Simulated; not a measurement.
**HfS2 (model structure): converging an optical spectrum**

Which mesh, basis and number of bands does the spectrum of HfS2 (model structure) need?

Program: an electronic-structure code. Level of theory: DFT, PBE, plane-wave PAW, default files, scalar-relativistic, independent-particle optical response without local fields. Results are calculated unless marked as measured.

Most raw output is cut from this account.

### 1. Set-up

The cell holds 3 atoms: 1 Hf and 2 S. Cell: a = 3.549 Å, b = 3.549 Å, c = 29.615 Å, α = 90.0°, β = 90.0°, γ = 60.0°. All Ti replaced by Hf in a single layer of TiS2. Vacuum lies along c. The height across the vacuum is the one that the program set for its solve, not the one typed.

### 2. Relaxation

Spectra hang on bond lengths, so the cell is first brought to its minimum.

Input file input.yaml:

```yaml
crystal:
  lattice:
    - [3.54945476, 0.0, 0.0]
    - [1.77486281, 3.07383979, 0.0]
    - [0.0, 0.0, 18.80506101]
  atoms:
    - { symbol: Hf, position: [0.0, 0.0, 0.50008804] }
    - { symbol: S, position: [0.33278501, 0.33278501, 0.57730387] }
    - { symbol: S, position: [0.66604039, 0.66604039, 0.42269613] }
  periodic: [true, true, false]
kpoints:
  mp_grid: { grid: [7, 7, 1] }
scf:
  occupations: { method: fermi_dirac, width: 0.05 }
hamiltonian:
  xc: pbe
  pseudopotentials: { kind: paw }
output:
  forces: true
  stress: true
relax:
  f_tol: 0.02
  max_steps: 50
  cell: {}
```

Command:

```bash
$ dft run input.yaml --threads 4 --pin off --max-ram 8192MiB --backend cpu --events-out ev --progress --plain --runs-dir out
```

Run time: 12 s. Hardware: 4 threads of Arm Neoverse V2, shared host; peak memory 0.6 GiB.

The relaxation ends with a largest force component of 0.0075 eV/Å.

### 3. Ground state and bands

The self-consistent density comes first; it also tells whether there is a gap, which decides the occupations and the need for a Drude term.

Input file input.yaml:

```yaml
crystal:
  lattice:
    - [3.6538324977, -8.07559e-05, 0.0]
    - [1.8269857265, 3.1642716512, 0.0]
    - [0.0, 0.0, 17.89]
  atoms:
    - { symbol: Hf, position: [-0.0003340223, -0.0003340223, 0.5000007244] }
    - { symbol: S, position: [0.3329122991, 0.3329122991, 0.5807414776] }
    - { symbol: S, position: [0.6662471233, 0.6662471233, 0.4192585224] }
kpoints:
  mp_grid: { grid: [7, 7, 1] }
  band_path:
    path:
      - [0.0, 0.0, 0.0]
      - [0.0, -0.5, 0.0]
      - [0.33333333, -0.33333333, 0.0]
      - [0.0, 0.0, 0.0]
    npoints: 16
scf:
  occupations: { method: fermi_dirac, width: 0.05 }
  n_extra_bands: 7
hamiltonian:
  xc: pbe
  pseudopotentials: { kind: paw }
output:
  forces: true
  stress: true
  populations: true
  write_bands: true
```

Elapsed: 4 s, on 4 threads; peak memory 0.53 GiB.

There is a gap, 1.31 eV on the path, so no carriers' term is needed. The cell is left with forces up to 0.01 eV/Å after its relaxation.

### 4. Spectrum

With the density converged, the vertical transitions are summed over the zone.

input.yaml, the sections that differ from step 3:

```yaml
kpoints:
  mp_grid: { grid: [7, 7, 1] }
scf:
  occupations: { method: fixed }
output:
  optics:
    e_range: [0, 15]
    de: 0.05
    sigma: 0.15
    nscf_kmesh: { grid: [18, 18, 1] }
    bands: { spectra_wanted_up_to: 15 }
# crystal, hamiltonian: as in step 3
```

Wall time 67 s (4 threads); peak memory 1.8 GiB.

The absorbance of the free sheet, E ∥ x or y has structure finer than the step of the table below, so its rows give means over 0.5 eV, whole bins alone (the curve runs from 0 to 15 eV). Peaks (eV: height): 2.55: 19.0, 5.40: 17.0, 6.35: 17.3, 8.80: 11.4, 13.35: 8.99.

The absorbance of the free sheet, E ∥ x or y by photon energy; means over each step:

photon energy (eV), absorbance of the free sheet, E ∥ x or y (%) and a bar:
```
      1.5        0.0 
      2.0        1.8 ####
      2.5       15.0 #############################
      3.0        8.8 #################
      3.5        3.9 ########
      4.0        3.2 ######
      4.5        5.2 ##########
      5.0        7.0 ##############
      5.5       15.3 ##############################
      6.0       14.9 #############################
      6.5       15.1 ##############################
      7.0       14.2 ############################
      7.5       10.5 #####################
      8.0        9.8 ###################
      8.5        9.4 ##################
      9.0       10.3 ####################
      9.5        9.5 ###################
     10.0       10.6 #####################
     10.5        7.4 ###############
     11.0        6.4 #############
     11.5        5.9 ############
     12.0        7.3 ##############
     12.5        7.0 ##############
     13.0        7.3 ##############
     13.5        7.9 ###############
     14.0        7.0 ##############
     14.5        5.3 ##########
```

### 5. K-mesh of the sum at mesh points

A plain sum over mesh points converges slowly, because sharp features of the joint density of states are sampled at few places.

Edit input.yaml of step 4 so:

```diff
@@ -21,3 +21,4 @@
     sigma: 0.15
-    nscf_kmesh: { grid: [18, 18, 1] }
+    nscf_kmesh: { grid: [7, 7, 1] }
+    kdotp_interpolation: "off"
     bands: { spectra_wanted_up_to: 15 }
```

The other runs of the series differ from it in this setting alone.

```csv
k-mesh of the sum at mesh points,static polarisability along x (Å),against the last (%),curve against the last (%),time,memory (GiB)
7×7×1,4.968,+10.73,33.7,9.3 s,0.59
9×9×1,4.656,+3.77,24.7,13 s,0.65
12×12×1,4.52,+0.74,18.9,20 s,0.85
17×17×1,4.488,+0.04,9.6,34 s,1.3
23×23×1,4.486,+0.00,4.9,59 s,2
31×31×1,4.486,+0.00,0.0,1.7 min,3.2
```

The curve's departure is the area between Im ε of a run and of the last, over the area under the last, as far as both reach. Times are for 4 threads of Arm Neoverse V2, shared host.

The absorbance of the free sheet has structure finer than the step of the table below, so its rows give means over 0.5 eV, whole bins alone (the curve runs from 0 to 15 eV). Peaks (eV: height): 7×7×1 2.50: 27.0, 5.70: 15.8, 6.30: 20.3, 7.00: 18.6, 7.90: 12.2, 8.55: 13.5, 9.75: 14.7; 17×17×1 2.80: 17.0, 3.45: 6.47, 5.35: 17.1, 6.30: 18.6, 8.90: 11.6, 9.85: 11.5, 13.35: 8.98; 31×31×1 2.55: 19.0, 5.40: 17.1, 6.35: 17.2, 8.80: 11.4, 13.35: 9.05.

The runs together. Absorbance of the free sheet against photon energy; means over each step:

```csv
photon energy (eV),7×7×1 (%),17×17×1 (%),31×31×1 (%)
1.0,0,0,0
1.5,0.00398,6.9e-4,3.1e-4
2.0,3.97,1.92,1.84
2.5,18.5,14.4,14.9
3.0,3.74,8.78,8.87
3.5,2.54,4.58,3.99
4.0,4.73,2.95,3.11
4.5,5.80,5.19,5.21
5.0,7.23,6.99,6.99
5.5,15.0,15.3,15.3
6.0,14.7,14.8,14.9
6.5,13.3,15.3,15.0
7.0,15.4,14.0,14.2
7.5,10.6,10.6,10.4
8.0,8.45,9.60,9.77
8.5,10.5,9.44,9.36
9.0,8.98,10.4,10.3
9.5,11.6,9.43,9.53
10.0,9.06,10.7,10.6
10.5,7.21,7.55,7.37
11.0,6.84,6.38,6.41
11.5,6.05,5.76,5.93
12.0,6.67,7.34,7.25
12.5,7.70,7.02,7.01
13.0,6.90,7.25,7.28
13.5,7.48,7.90,7.87
14.0,7.68,7.07,7.04
14.5,5.12,5.30,5.30
```

From 12×12×1 on, the result stays within 1 % of the last run, at 19 % of its time. The whole curve is within 5 % from 23×23×1 on.

### 6. K-mesh with k·p interpolation

Interpolation inside the mesh's cells should converge on much coarser meshes.

Edit input.yaml of step 5 so:

```diff
@@ -21,4 +21,3 @@
     sigma: 0.15
-    nscf_kmesh: { grid: [7, 7, 1] }
-    kdotp_interpolation: "off"
+    nscf_kmesh: { grid: [8, 8, 1] }
     bands: { spectra_wanted_up_to: 15 }
```

The other runs of the series differ from it in this setting alone.

```csv
k-mesh with k·p interpolation,static polarisability along x (Å),against the last (%),main peak (eV),curve against the last (%),time,memory (GiB)
8×8×1,4.487,+0.00,2.57,0.1,26 s,1.1
10×10×1,4.487,+0.00,2.57,0.1,29 s,1.2
12×12×1,4.487,+0.00,2.57,0.1,39 s,1.2
18×18×1,4.487,-0.00,2.57,0.1,67 s,1.8
24×24×1,4.487,+0.00,2.57,0.0,91 s,2.7
```

Times are for 4 threads of Arm Neoverse V2, shared host.

The absorbance of the free sheet has structure finer than the step of the table below, so its rows give means over 0.5 eV, whole bins alone (the curve runs from 0 to 15 eV). Peaks (eV: height): 8×8×1 2.55: 19.0, 5.40: 17.0, 6.35: 17.3, 8.80: 11.4, 13.35: 8.99; 12×12×1 2.55: 19.0, 5.40: 17.0, 6.35: 17.3, 8.80: 11.4, 13.35: 8.99; 24×24×1 2.55: 18.9, 5.40: 17.0, 6.35: 17.3, 8.80: 11.4, 13.35: 8.98.

The runs together. Absorbance of the free sheet against photon energy; means over each step:

```csv
photon energy (eV),8×8×1 (%),12×12×1 (%),24×24×1 (%)
1.5,2.8e-4,2.9e-4,2.8e-4
2.0,1.84,1.84,1.84
2.5,15.0,15.0,15.0
3.0,8.82,8.82,8.83
3.5,3.95,3.94,3.96
4.0,3.18,3.17,3.18
4.5,5.21,5.21,5.21
5.0,6.99,6.99,6.99
5.5,15.3,15.3,15.3
6.0,14.9,14.9,14.9
6.5,15.1,15.1,15.1
7.0,14.2,14.2,14.2
7.5,10.4,10.5,10.4
8.0,9.77,9.76,9.77
8.5,9.36,9.36,9.37
9.0,10.3,10.3,10.3
9.5,9.53,9.53,9.54
10.0,10.6,10.6,10.6
10.5,7.39,7.39,7.39
11.0,6.39,6.39,6.40
11.5,5.92,5.92,5.93
12.0,7.25,7.25,7.25
12.5,7.01,7.01,7.01
13.0,7.28,7.28,7.29
13.5,7.86,7.86,7.86
14.0,7.04,7.04,7.04
14.5,5.30,5.30,5.30
```

Even the cheapest run, 8×8×1, lies within 1 % of the last. The whole curve is within 5 % from 8×8×1 on.

### 7. Number of bands

Each empty band adds transitions at higher energy and a little to the static response.

Edit input.yaml of step 6 so:

```diff
@@ -21,3 +21,3 @@
     sigma: 0.15
-    nscf_kmesh: { grid: [8, 8, 1] }
-    bands: { spectra_wanted_up_to: 15 }
+    nscf_kmesh: { grid: [18, 18, 1] }
+    bands: { spectra_wanted_up_to: 6 }
```

The other runs of the series differ from it in this setting alone.

```csv
number of bands,polarisability from the summed bands alone (angstrom),against the last (%),main peak (eV),time,memory (GiB)
29 bands,4.283,-4.35,2.57,41 s,1.4
41 bands,4.442,-0.79,2.57,53 s,1.6
60 bands,4.466,-0.25,2.57,67 s,1.8
111 bands,4.474,-0.09,2.57,2.1 min,2.1
195 bands,4.478,+0.00,2.57,6.4 min,3.3
```

Times are for 4 threads of Arm Neoverse V2, shared host.

The absorbance of the free sheet has structure finer than the step of the table below, so its rows give means over 0.25 eV, whole bins alone (the curve runs from 0 to 6.55 eV). Peaks (eV: height): 29 bands 2.550: 19.0, 5.400: 17.0, 6.350: 17.3; 60 bands = 195 bands 2.550: 19.0, 5.400: 17.0, 6.350: 17.3.

The runs together. The absorbance of the free sheet by photon energy; means over each step:

```csv
photon energy (eV),29 bands (%),60 bands = 195 bands (%)
1.50,0,0
1.75,0.0242,0.0237
2.00,1.28,1.27
2.25,7.14,7.12
2.50,17.0,16.9
2.75,14.4,14.4
3.00,8.48,8.48
3.25,5.50,5.51
3.50,3.84,3.84
3.75,3.07,3.07
4.00,3.11,3.12
4.25,3.78,3.78
4.50,5.68,5.68
4.75,4.86,4.85
5.00,6.13,6.12
5.25,13.7,13.7
5.50,15.7,15.7
5.75,13.7,13.7
6.00,14.9,14.9
6.25,16.7,16.7
```

From 41 bands on, the result stays within 1 % of the last run, at 14 % of its time. With the program's estimate for the higher bands added, the runs give 4.486 to 4.488, so the estimate removes most of this error.

### 8. Basis size

The basis has to describe filled and empty states alike.

Edit input.yaml of step 7 so:

```diff
@@ -16,2 +16,4 @@
   pseudopotentials: { kind: paw }
+basis:
+  ecutwfc: 230.0
 output:
@@ -22,2 +24,2 @@
     nscf_kmesh: { grid: [18, 18, 1] }
-    bands: { spectra_wanted_up_to: 6 }
+    bands: { spectra_wanted_up_to: 15 }
```

The other runs of the series differ from it in this setting alone.

```csv
basis size,static polarisability along x (Å),against the last (%),main peak (eV),curve against the last (%),time,memory (GiB)
230 eV,4.546,+1.36,2.56,2.8,37 s,1.2
290 eV,4.519,+0.75,2.57,1.1,49 s,1.4
360 eV,4.491,+0.13,2.57,0.2,59 s,1.6
420 eV,4.487,+0.03,2.57,0.1,67 s,1.8
520 eV,4.485,+0.00,2.57,0.1,96 s,2.3
670 eV,4.485,+0.00,2.57,0.0,2.3 min,3
```

Times are for 4 threads of Arm Neoverse V2, shared host.

From 290 eV on, the result stays within 1 % of the last run, at 35 % of its time. The whole curve is within 5 % from 230 eV on.

### 9. K-mesh of the static perturbation run

This series holds local fields and the functional's kernel, unlike the sums above. Perturbation theory needs no empty bands, but the field response converges with the mesh more slowly than the energy.

Input file input.yaml:

```yaml
crystal:
  lattice:
    - [3.6538324977, -8.07559e-05, 0.0]
    - [1.8269857265, 3.1642716512, 0.0]
    - [0.0, 0.0, 17.89]
  atoms:
    - { symbol: Hf, position: [-0.0003340223, -0.0003340223, 0.5000007244] }
    - { symbol: S, position: [0.3329122991, 0.3329122991, 0.5807414776] }
    - { symbol: S, position: [0.6662471233, 0.6662471233, 0.4192585224] }
  periodic: [true, true, false]
kpoints:
  mp_grid: { grid: [5, 5, 1] }
scf:
  occupations: { method: fixed }
hamiltonian:
  xc: pbe
  pseudopotentials: { kind: paw }
dielectric:
  field_mesh: kpoints
```

The other runs of the series differ from it in this setting alone.

```csv
k-mesh of the static perturbation run,static polarisability along x (Å),against the last (%),time,memory (GiB)
5×5×1,3.699,-10.85,17 s,0.86
6×6×1,3.868,-6.78,24 s,1
9×9×1,4.095,-1.32,49 s,1.5
12×12×1,4.15,+0.00,87 s,2.3
```

Times are for 4 threads of Arm Neoverse V2, shared host.

The last two runs still differ by 1.3 %, so the k-mesh of the static perturbation run isn't converged to 1 % within this series.

### 10. What came out

```json
{
 "k-mesh of the sum at mesh points": "12×12×1 (4.520 Å, 20 s)",
 "k-mesh with k·p interpolation": "8×8×1 (4.487 Å, 26 s)",
 "number of bands": "41 bands (4.442 angstrom, 53 s)",
 "basis size": "290 eV (4.519 Å, 49 s)",
 "k-mesh of the static perturbation run": "not converged (4.150 Å, 87 s)"
}
```

In words: Settings that hold the static response within 1 %: k-mesh of the sum at mesh points: 12×12×1; number of bands (summed bands alone): 41 bands; basis size: 290 eV; k-mesh with k·p interpolation: 8×8×1. Not converged here: k-mesh of the static perturbation run. The static response is most sensitive to the k-mesh of the static perturbation run, where the cheapest run is off by 10.9 %. For the whole curve within 5 %: k-mesh of the sum at mesh points: 23×23×1; k-mesh with k·p interpolation: 8×8×1; basis size: 230 eV. Converging each setting alone doesn't prove that they hold together. Convergence concerns the numerics only. In the base spectrum excitons and phonon-assisted transitions are missing, and so are local fields; PBE gaps are as a rule too small, which pulls the onset down and the polarisability up. In the base run ε includes the program's bounded estimate of what the bands above those summed add. Spin-orbit coupling is left out although heavy atoms are present. In the base run the cell is 17.9 Å high, and the in-plane polarisability is (ε − 1) times that height over 4π; a run in another cell uses its own height.

[Logs are printed without paths, hosts, clocks, repeated set-up lines and the standing remarks that a program may print on its own settings, such as how far it seeks lower states.]

[Hosts, paths, dates, database ids (printed as entryN), source tags and the programs' standing remarks are cut or masked in the printed files.]
